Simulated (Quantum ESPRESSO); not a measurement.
# Angle-resolved view of monolayer SnO, part 6 of 6

How far below the vacuum do the levels of monolayer SnO lie, and where along the normal do they sit?

Quantum ESPRESSO 7.5; DFT, PBEsol, plane waves, ultrasoft GBRV pseudopotentials, scalar-relativistic (the session's first sound run).

So far: Self-consistent run; Planar potential and vacuum level; Projected DOS and spectra; Bands by layer; With spin–orbit coupling: self-consistent run; With spin–orbit coupling: planar potential.

## Step 9: With spin–orbit coupling

Level of this step: DFT, PBEsol, plane waves, norm-conserving PseudoDojo pseudopotentials, with spin-orbit coupling (Quantum ESPRESSO).

The bands are solved at chosen points on the fixed potential.

Contents of bands.in:

```
&control
  calculation = 'bands'
  prefix = 'pes'
  outdir = './tmp'
  pseudo_dir = './pp'
  verbosity = 'high'
/
&system
  ibrav = 0
  nat = 4
  ntyp = 2
  ecutwfc = 84.0
  ecutrho = 336.0
  occupations = 'smearing'
  nbnd = 56
  smearing = 'fd'
  degauss = 0.00147
  noncolin = .true.
  lspinorb = .true.
/
&electrons
  conv_thr = 2.4e-08
  mixing_beta = 0.3
  electron_maxstep = 120
  mixing_mode = 'local-TF'
  diago_full_acc = .true.
/
ATOMIC_SPECIES
Sn 118.7100 Sn.upf
O 15.9990 O.upf
CELL_PARAMETERS angstrom
 3.798631380 -0.000000000 0.000000000
 0.507971980 3.764512080 0.000000000
 0.000000000 0.000000000 17.735521240
ATOMIC_POSITIONS crystal
Sn 0.014752290 0.014752470 0.567133530
O 1.014858450 0.514603790 0.500915560
O 0.514603860 1.014858450 0.500915540
Sn 0.514785400 0.514785300 0.434797320
K_POINTS crystal
62
 0.50000000 0.00000000 0.00000000 1
 0.47500000 0.00000000 0.00000000 1
 0.45000000 0.00000000 0.00000000 1
 0.42500000 0.00000000 0.00000000 1
 0.40000000 0.00000000 0.00000000 1
 0.37500000 0.00000000 0.00000000 1
 ! [... 54 more points ...]
 0.02500000 -0.02500000 0.00000000 1
 0.00000000 0.00000000 0.00000000 1
```

Command:

```sh
$ OMP_NUM_THREADS=1 mpirun -n 4 pw.x -nk 4 -in bands.in > bands.out
```

The log of the run:

```text
[banner, memory and clock lines left out]
Program PWSCF v.7.5 starts

          URL

     Atomic positions and unit cell read from directory:
     ./tmp/pes.save/

     G-vector sticks info

     bravais-lattice index     =            0
     lattice parameter (alat)  =       7.1784  a.u.
     unit-cell volume          =    1711.4980 (a.u.)^3
     number of atoms/cell      =            4
     number of atomic types    =            2
     number of electrons       =        40.00
     number of Kohn-Sham states=           56
     kinetic-energy cutoff     =      84.0000  Ry
     charge density cutoff     =     336.0000  Ry
     Exchange-correlation= PBESOL
                           (   1   4  10   8   0   0   0)
     Non magnetic calculation with spin-orbit

     celldm(1)=   7.178373  celldm(2)=   0.000000  celldm(3)=   0.000000
     celldm(4)=   0.000000  celldm(5)=   0.000000  celldm(6)=   0.000000

     crystal axes: (cart. coord. in units of alat)
               a(1) = (   1.000000  -0.000000   0.000000 )
               a(2) = (   0.133725   0.991018   0.000000 )
               a(3) = (   0.000000   0.000000   4.668924 )

     reciprocal axes: (cart. coord. in units 2 pi/alat)
               b(1) = (  1.000000 -0.134937  0.000000 )
               b(2) = (  0.000000  1.009063 -0.000000 )
               b(3) = ( -0.000000  0.000000  0.214182 )

     PseudoPot. # 1 for Sn read from file:
     ./pp/Sn.upf
     Pseudo is Norm-conserving + core correction, Zval = 14.0
     Generated using ONCVPSP code by D. R. Hamann
     Using radial grid of 1648 points, 10 beta functions with:
                l(1) =   0
                l(2) =   0
                l(3) =   1
                l(4) =   1
                l(5) =   1
                l(6) =   1
                l(7) =   2
                l(8) =   2
                l(9) =   2
               l(10) =   2

     PseudoPot. # 2 for O  read from file:
     ./pp/O.upf
     Pseudo is Norm-conserving + core correction, Zval =  6.0
     Generated using ONCVPSP code by D. R. Hamann
     Using radial grid of  936 points,  8 beta functions with:
                l(1) =   0
                l(2) =   0
                l(3) =   1
                l(4) =   1
                l(5) =   1
                l(6) =   1
                l(7) =   2
                l(8) =   2

     atomic species   valence    mass     pseudopotential
     Sn               14.00   118.71000     Sn( 1.00)
     O                 6.00    15.99900     O ( 1.00)

     No symmetry found

                                    s                        frac. trans.

      isym =  1     identity

 cryst.   s( 1) = (     1          0          0      )
                  (     0          1          0      )
                  (     0          0          1      )

 cart.    s( 1) = (  1.0000000  0.0000000  0.0000000 )
                  (  0.0000000  1.0000000  0.0000000 )
                  (  0.0000000  0.0000000  1.0000000 )

   Cartesian axes

     site n.     atom                  positions (alat units)
         1        Sn     tau(   1) = (   0.0167251   0.0146200   2.6479034  )
         2        O      tau(   2) = (   1.0836738   0.5099816   2.3387367  )
         3        O      tau(   3) = (   0.6503158   1.0057430   2.3387366  )
         4        Sn     tau(   4) = (   0.5836251   0.5101615   2.0300356  )

   Crystallographic axes

     site n.     atom                  positions (cryst. coord.)
         1        Sn     tau(   1) = (  0.0147523  0.0147525  0.5671335  )
         2        O      tau(   2) = (  1.0148584  0.5146038  0.5009156  )
         3        O      tau(   3) = (  0.5146039  1.0148584  0.5009155  )
         4        Sn     tau(   4) = (  0.5147854  0.5147853  0.4347973  )

     number of k points=    62  Fermi-Dirac smearing, width (Ry)=  0.0015
                       cart. coord. in units 2pi/alat
        k(    1) = (   0.5000000  -0.0674685   0.0000000), wk =   0.0161290
        k(    2) = (   0.4750000  -0.0640951   0.0000000), wk =   0.0161290
        k(    3) = (   0.4500000  -0.0607217   0.0000000), wk =   0.0161290
        k(    4) = (   0.4250000  -0.0573482   0.0000000), wk =   0.0161290
        k(    5) = (   0.4000000  -0.0539748   0.0000000), wk =   0.0161290
        k(    6) = (   0.3750000  -0.0506014   0.0000000), wk =   0.0161290
        k(    7) = (   0.3500000  -0.0472280   0.0000000), wk =   0.0161290
        k(    8) = (   0.3250000  -0.0438545   0.0000000), wk =   0.0161290
        k(    9) = (   0.3000000  -0.0404811   0.0000000), wk =   0.0161290
        k(   10) = (   0.2750000  -0.0371077   0.0000000), wk =   0.0161290
        k(   11) = (   0.2500000  -0.0337343   0.0000000), wk =   0.0161290
        k(   12) = (   0.2250000  -0.0303608   0.0000000), wk =   0.0161290
        k(   13) = (   0.2000000  -0.0269874   0.0000000), wk =   0.0161290
        k(   14) = (   0.1750000  -0.0236140   0.0000000), wk =   0.0161290
        k(   15) = (   0.1500000  -0.0202406   0.0000000), wk =   0.0161290
        k(   16) = (   0.1250000  -0.0168671   0.0000000), wk =   0.0161290
[...]
cryst. coord.
[...]
k(   55) = (   0.1750000  -0.1750000   0.0000000), wk =   0.0161290
        k(   56) = (   0.1500000  -0.1500000   0.0000000), wk =   0.0161290
        k(   57) = (   0.1250000  -0.1250000   0.0000000), wk =   0.0161290
        k(   58) = (   0.1000000  -0.1000000   0.0000000), wk =   0.0161290
        k(   59) = (   0.0750000  -0.0750000   0.0000000), wk =   0.0161290
        k(   60) = (   0.0500000  -0.0500000   0.0000000), wk =   0.0161290
        k(   61) = (   0.0250000  -0.0250000   0.0000000), wk =   0.0161290
        k(   62) = (   0.0000000   0.0000000   0.0000000), wk =   0.0161290

     Dense  grid:   177987 G-vectors     FFT dimensions: (  45,  45, 200)

     Dynamical RAM for                 wfc:      38.03 MB

     Dynamical RAM for     wfc (w. buffer):      38.03 MB

     Dynamical RAM for           str. fact:       5.43 MB

     Dynamical RAM for           local pot:       0.00 MB

     Dynamical RAM for          nlocal pot:      39.38 MB

     Dynamical RAM for                qrad:       7.71 MB

     Dynamical RAM for          rho,v,vnew:      69.67 MB

     Dynamical RAM for           G-vectors:      11.54 MB

     Dynamical RAM for          h,s,v(r/c):       0.57 MB

     Dynamical RAM for          <psi|beta>:       0.20 MB

     Dynamical RAM for                 psi:      76.05 MB

     Dynamical RAM for                hpsi:      76.05 MB

     Dynamical RAM for      wfcinit/wfcrot:      57.11 MB

     The potential is recalculated from file :
     ./tmp/pes.save/charge-density

     Starting wfcs are   52 randomized atomic wfcs +    4 random wfcs

     Band Structure Calculation
     Davidson diagonalization with overlap

     Computing kpt #:     1  of    16 on this pool

     Computing kpt #:     2  of    16 on this pool

     Computing kpt #:     3  of    16 on this pool

     Computing kpt #:     4  of    16 on this pool

     Computing kpt #:     5  of    16 on this pool

     Computing kpt #:     6  of    16 on this pool

     Computing kpt #:     7  of    16 on this pool

     Computing kpt #:     8  of    16 on this pool

     Computing kpt #:     9  of    16 on this pool

     Computing kpt #:    10  of    16 on this pool

     Computing kpt #:    11  of    16 on this pool

     Computing kpt #:    12  of    16 on this pool

     Computing kpt #:    13  of    16 on this pool

     Computing kpt #:    14  of    16 on this pool

     Computing kpt #:    15  of    16 on this pool

     Computing kpt #:    16  of    16 on this pool

     ethr =  6.00E-11,  avg # of iterations = 35.8

     End of band structure calculation

          k = 0.5000-0.0675 0.0000 ( 22238 PWs)   bands (ev):

   -22.3378 -22.3378 -22.3349 -22.3349 -22.2216 -22.2216 -22.2186 -22.2186
   -21.3815 -21.3815 -21.3803 -21.3803 -21.2153 -21.2153 -21.2136 -21.2136
   -21.1331 -21.1331 -21.1291 -21.1291 -18.6935 -18.6935 -18.6904 -18.6904
    -7.6636  -7.6636  -7.6590  -7.6590  -5.3862  -5.3862  -5.3846  -5.3846
    -4.7268  -4.7268  -4.7220  -4.7220  -2.0269  -2.0269  -2.0183  -2.0183
     1.6014   1.6014   1.6125   1.6125   4.2876   4.2876   4.2952   4.2952
     5.5650   5.5650   5.5753   5.5753   6.2881   6.2881   6.2937   6.2937

          k = 0.4750-0.0641 0.0000 ( 22229 PWs)   bands (ev):

   -22.3455 -22.3431 -22.3292 -22.3268 -22.2225 -22.2210 -22.2190 -22.2178
   -21.3895 -21.3883 -21.3731 -21.3719 -21.2164 -21.2153 -21.2136 -21.2125
   -21.1343 -21.1322 -21.1303 -21.1281 -18.8002 -18.8000 -18.5852 -18.5850
    -7.7717  -7.7717  -7.5423  -7.5423  -5.5036  -5.5035  -5.2625  -5.2623
    -4.8591  -4.8590  -4.5897  -4.5897  -2.1303  -2.1301  -1.9214  -1.9211
     1.5935   1.5951   1.6429   1.6446   4.2200   4.2219   4.3197   4.3216
     5.5112   5.5131   5.6084   5.6105   6.1328   6.1348   6.2693   6.2714

          k = 0.4500-0.0607 0.0000 ( 22234 PWs)   bands (ev):

   -22.3528 -22.3504 -22.3205 -22.3182 -22.2233 -22.2212 -22.2183 -22.2168
   -21.3970 -21.3959 -21.3643 -21.3632 -21.2176 -21.2164 -21.2126 -21.2113
[...]
k = 0.4250-0.0573 0.0000 ( 22247 PWs)   bands (ev):

[...]
k = 0.4000-0.0540 0.0000 ( 22242 PWs)   bands (ev):

[...]
k = 0.3750-0.0506 0.0000 ( 22261 PWs)   bands (ev):

[...]
k = 0.3500-0.0472 0.0000 ( 22260 PWs)   bands (ev):

[...]
k = 0.3250-0.0439 0.0000 ( 22244 PWs)   bands (ev):

[...]
k = 0.3000-0.0405 0.0000 ( 22259 PWs)   bands (ev):

[...]
k = 0.2750-0.0371 0.0000 ( 22262 PWs)   bands (ev):

[...]
k = 0.2500-0.0337 0.0000 ( 22265 PWs)   bands (ev):

[...]
k = 0.2250-0.0304 0.0000 ( 22282 PWs)   bands (ev):

[...]
k = 0.2000-0.0270 0.0000 ( 22272 PWs)   bands (ev):

[...]
k = 0.1750-0.0236 0.0000 ( 22279 PWs)   bands (ev):

[...]
k = 0.1500-0.0202 0.0000 ( 22299 PWs)   bands (ev):

[...]
k = 0.1250-0.0169 0.0000 ( 22285 PWs)   bands (ev):

[...]
k = 0.0000 0.0000 0.0000 ( 22319 PWs)   bands (ev):

[...]
k = 0.0250 0.0219 0.0000 ( 22303 PWs)   bands (ev):

[...]
k = 0.0500 0.0437 0.0000 ( 22301 PWs)   bands (ev):

[...]
k = 0.0750 0.0656 0.0000 ( 22281 PWs)   bands (ev):

[...]
k = 0.1000 0.0874 0.0000 ( 22263 PWs)   bands (ev):

[...]
k = 0.1250 0.1093 0.0000 ( 22254 PWs)   bands (ev):

[...]
k = 0.1500 0.1311 0.0000 ( 22272 PWs)   bands (ev):

[...]
k = 0.1750 0.1530 0.0000 ( 22280 PWs)   bands (ev):

[...]
k = 0.2000 0.1748 0.0000 ( 22284 PWs)   bands (ev):

[...]
k = 0.2250 0.1967 0.0000 ( 22276 PWs)   bands (ev):

[...]
k = 0.2500 0.2185 0.0000 ( 22252 PWs)   bands (ev):

[...]
k = 0.2750 0.2404 0.0000 ( 22268 PWs)   bands (ev):

[...]
k = 0.3000 0.2622 0.0000 ( 22258 PWs)   bands (ev):

[...]
k = 0.3250 0.2841 0.0000 ( 22258 PWs)   bands (ev):

[...]
k = 0.3500 0.3059 0.0000 ( 22236 PWs)   bands (ev):

[...]
k = 0.3750 0.3278 0.0000 ( 22220 PWs)   bands (ev):

[...]
k = 0.4000 0.3497 0.0000 ( 22194 PWs)   bands (ev):

[...]
k = 0.4250 0.3715 0.0000 ( 22170 PWs)   bands (ev):

[...]
k = 0.4500 0.3934 0.0000 ( 22184 PWs)   bands (ev):

[...]
k = 0.4750 0.4152 0.0000 ( 22188 PWs)   bands (ev):

[...]
k = 0.5000 0.4371 0.0000 ( 22186 PWs)   bands (ev):

[...]
k = 0.2000-0.2288 0.0000 ( 22304 PWs)   bands (ev):

[...]
k = 0.1750-0.2002 0.0000 ( 22268 PWs)   bands (ev):

[...]
k = 0.1500-0.1716 0.0000 ( 22286 PWs)   bands (ev):

[...]
k = 0.1250-0.1430 0.0000 ( 22294 PWs)   bands (ev):

[...]
k = 0.1000-0.1144 0.0000 ( 22269 PWs)   bands (ev):

[...]
k = 0.0750-0.0858 0.0000 ( 22299 PWs)   bands (ev):

[...]
k = 0.0500-0.0572 0.0000 ( 22281 PWs)   bands (ev):

[...]
k = 0.0250-0.0286 0.0000 ( 22283 PWs)   bands (ev):

[...]
4.0408   4.0413   4.6095   4.6097   5.0696   5.0699   5.6569   5.6571

          k = 0.0000 0.0000 0.0000 ( 22319 PWs)   bands (ev):

   -22.3951 -22.3951 -22.2596 -22.2596 -22.2121 -22.2121 -22.1800 -22.1800
   -21.4157 -21.4157 -21.2396 -21.2396 -21.2168 -21.2168 -21.1653 -21.1653
   -21.1572 -21.1572 -21.1251 -21.1251 -20.2480 -20.2480 -17.4436 -17.4436
    -8.5609  -8.5609  -6.4422  -6.4422  -6.1497  -6.1497  -5.2643  -5.2643
    -4.0718  -4.0718  -3.5700  -3.5700  -2.2144  -2.2144  -1.5670  -1.5670
     1.4118   1.4118   1.6628   1.6628   3.7468   3.7468   3.7893   3.7893
     4.0327   4.0327   4.6200   4.6200   5.0459   5.0459   5.6976   5.6976

     XML data file, pseudopotentials, collected wavefunctions

                                        0.00s GPU  (     738 calls)
```

Wall time 7.6 min (4 MPI ranks of Arm Neoverse V2, shared host).

This step gave:

| Quantity | Value |
| --- | --- |
| gap on the path | 2.481 eV |
| least direct gap on the path | 2.561 eV |
| valence top on path | 5.00e-4 eV |

Electronic bands along the path, in eV, zero at the valence-band maximum; v1 is the highest filled band, c1 the lowest empty one:

```tsv
point	v4	v3	v2	v1	c1	c2	c3	c4
S	-0.64	-0.64	-0.63	-0.63	2.99	2.99	3.00	3.00
halfway	-1.31	-1.31	-0.13	-0.13	3.75	3.75	3.94	3.94
Γ	-0.83	-0.83	-0.18	-0.18	2.80	2.80	3.05	3.05
halfway	-0.59	-0.59	-0.32	-0.32	3.85	3.85	4.54	4.54
N	-0.50	-0.50	-0.40	-0.40	2.85	2.85	3.05	3.05
jump to P	-0.50	-0.50	-0.40	-0.40	2.85	2.85	3.05	3.05
halfway	-1.63	-1.63	0.00	0.00	2.74	2.74	4.45	4.45
Γ	-0.83	-0.83	-0.18	-0.18	2.80	2.80	3.05	3.05
```

On this path the gap is indirect, 2.48 eV, with the valence top between P and Γ and the conduction bottom between P and Γ. The least direct gap is 2.56 eV.

## Step 10: Results

- ionisation potential: 5.36 eV
- electron affinity (Kohn–Sham): 2.87 eV

The valence top of monolayer SnO lies 5.36 eV below the vacuum and the lowest empty level 2.87 eV without spin–orbit coupling (5.38 and 2.89 eV with it). The gap on the path is indirect, between two points on the line from P to Γ; with spin–orbit coupling it is indirect, between two points on the line from P to Γ, 2.48 eV. At 21.2 eV the valence spectrum has its highest listed peaks within 10.8 eV at 0.7 eV (O 2p), 2.4 eV (O 2p), 3.5 eV (O 2p), 4.0 eV (O 2p) and 4.7 eV (O 2p). At 1486.7 eV the valence spectrum has its highest listed peaks within 13 eV at 0.2 eV (Sn 5s), 0.5 eV (Sn 5s), 1.2 eV (Sn 5s), 4.7 eV (mixed, Sn 5s leading) and 7.1 eV (Sn 5s), and the deeper Sn 4d line at 20.2 eV is higher still (without the spin–orbit splitting that a measurement shows). The shell named is the one with most of the intensity, cross sections included, not always the one with most states there. In the main run, from 1486.7 eV towards hard X-rays the Sn 5s share grows by 13 points, as its cross section falls more slowly with photon energy than those of the shells it gains on. The in-plane lattice is the parent's, not this functional's own, and band edges are sensitive to such strain. Where the k-mesh misses a band edge that the path finds, ionisation potential and affinity are moved to the path's edges (steps: bands potential and soc potential). Semilocal functionals put filled localised shells such as Sn 4d too near the top of the filled states. The affinity uses the Kohn–Sham gap, which is too small, so the true affinity is lower and the true ionisation potential usually higher.

[Logs are printed without paths, hosts, clocks, repeated set-up lines and the standing remarks that a program may print on its own settings, such as how far it seeks lower states.]

[Hosts, paths, dates, database ids (printed as entryN), source tags and the programs' standing remarks are cut or masked in the printed files.]

[Maps of the electrostatic potential energy from the unnamed code leave out the sawtooth potential of an applied field or a dipole correction, so their vacuum need not be flat; work functions include it.]
